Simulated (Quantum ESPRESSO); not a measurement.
Consider ErP (Fm-3m).

```
CELL_PARAMETERS angstrom
0.00000 2.80103 2.80103
2.80103 0.00000 2.80103
2.80103 2.80103 0.00000
ATOMIC_POSITIONS crystal
Er 0.00000 0.00000 0.00000
P 0.50000 0.50000 0.50000
```

Absorber: atom 2, with 6 Er at 2.80 Å (octahedral, site symmetry m-3m). Method: Quantum ESPRESSO XSpectra, PBEsol, excited-electron core hole (neutral cell), 8-atom cell with 5.6 Å between holes, 5×5×5 k points, dipole transitions, Lorentzian half width 0.3 eV up to 4 eV, rising linearly to 2.5 eV at 25 eV, without spin-orbit coupling.

Question: Where do the maxima of the P K edge fall?

Main maxima up to 24 eV above the zero (height): 1.3 eV (0.85), 3.8 eV (1.78), 6.0 eV (1.87), 8.4 eV (1.55) and 12.8 eV (0.87). A K edge sees empty p states on the absorber. The total-energy difference is 2150.48 eV. One term is added: -15.96 eV, since the hole is spin-paired here and a spin-polarised one costs that much less in the free atom (computed apart). The photon energy is then 2134.52 eV. The functional leaves an error in such absolute values: in the free atom PBEsol prices this hole 4.1 eV below PBE (computed apart), and PBE is itself good to a few eV.

The P K spectrum (energy from the energy zero of the input (xe0, at the border of filled and empty states); intensity scaled to a mean of 1 over the first 20 eV; the points at xe0, where the cut of filled states can leave a spike, are interpolated):

| E (eV) | intensity |
| --- | --- |
| -2.0 | 0.04 |
| -1.5 | 0.05 |
| -1.0 | 0.06 |
| -0.5 | 0.11 |
| 0.0 | 0.27 |
| 0.5 | 0.30 |
| 1.0 | 0.44 |
| 1.5 | 0.78 |
| 2.0 | 0.44 |
| 2.5 | 0.63 |
| 3.0 | 1.04 |
| 3.5 | 1.59 |
| 4.0 | 1.62 |
| 4.5 | 0.99 |
| 5.0 | 0.96 |
| 5.5 | 1.37 |
| 6.0 | 1.86 |
| 6.5 | 1.47 |
| 7.0 | 1.51 |
| 7.5 | 1.54 |
| 8.0 | 1.53 |
| 8.5 | 1.55 |
| 9.0 | 1.50 |
| 9.5 | 1.35 |
| 10.0 | 1.17 |
| 10.5 | 1.01 |
| 11.0 | 0.89 |
| 11.5 | 0.83 |
| 12.0 | 0.83 |
| 12.5 | 0.86 |
| 13.0 | 0.86 |
| 13.5 | 0.85 |
| 14.0 | 0.83 |
| 14.5 | 0.83 |
| 15.0 | 0.82 |
| 15.5 | 0.81 |
| 16.0 | 0.80 |
| 16.5 | 0.80 |
| 17.0 | 0.81 |
| 17.5 | 0.82 |
| 18.0 | 0.82 |
| 18.5 | 0.81 |
| 19.0 | 0.80 |
| 19.5 | 0.80 |
| 20.0 | 0.81 |
| 20.5 | 0.82 |
| 21.0 | 0.84 |
| 21.5 | 0.86 |
| 22.0 | 0.88 |
| 22.5 | 0.89 |
| 23.0 | 0.91 |
| 23.5 | 0.92 |
| 24.0 | 0.94 |
| 24.5 | 0.97 |
| 25.0 | 1.00 |
| 25.5 | 1.03 |
| 26.0 | 1.07 |
| 26.5 | 1.09 |
| 27.0 | 1.10 |
| 27.5 | 1.09 |
| 28.0 | 1.06 |
| 28.5 | 1.02 |
| 29.0 | 0.98 |
| 29.5 | 0.94 |
| 30.0 | 0.91 |
| 30.5 | 0.88 |
| 31.0 | 0.86 |
| 31.5 | 0.85 |
| 32.0 | 0.84 |

The run has no spin polarisation, although Er can carry a moment. Lanthanide 4f electrons are frozen in the core. The holes are only 5.6 Å apart, so the shape is probably not converged with cell size; no larger cell was run here. The structure is a computed Materials Project entry and may be a hypothetical form.

Measured cost of the runs behind these results (PBEsol, ErP, cutoff 40 Ry), on shared hosts:

| program | run | atoms | k-mesh | core hole | hardware | wall time |
| --- | --- | --- | --- | --- | --- | --- |
| Quantum ESPRESSO's pw.x | SCF | 2 | 8×8×8 | – | 4 MPI ranks of Arm Neoverse V1 | 4 s |
| Quantum ESPRESSO's pw.x | SCF | 8 | 5×5×5 | XCH | 4 MPI ranks of Arm Neoverse V1 | 21 s |
| Quantum ESPRESSO's xspectra.x | a stored spectrum broadened anew | 8 | 5×5×5 | XCH | 1 thread of Arm Neoverse V1 | 1.9 s |

Each time is that of one step. Some steps read the files of earlier runs, which need not all be listed here.

[Banner, clock and machine lines of the logs are left out without a mark of their own.]

[Logs are printed without paths, hosts, clocks, repeated set-up lines and the standing remarks that a program may print on its own settings, such as how far it seeks lower states.]

[Hosts, paths, dates, database ids (printed as entryN), source tags and the programs' standing remarks are cut or masked in the printed files.]

[Lists of maxima count a maximum above −3 eV only where it reaches 4 % of the highest in the window and stands out from its surroundings by 2 % of it (1.5 % where it reaches 55 %); shoulders and weaker maxima are passed over, and of the rest the first, up to two pre-edge ones and the few strongest are named.]

[This study's Quantum ESPRESSO runs used version 7.5.]
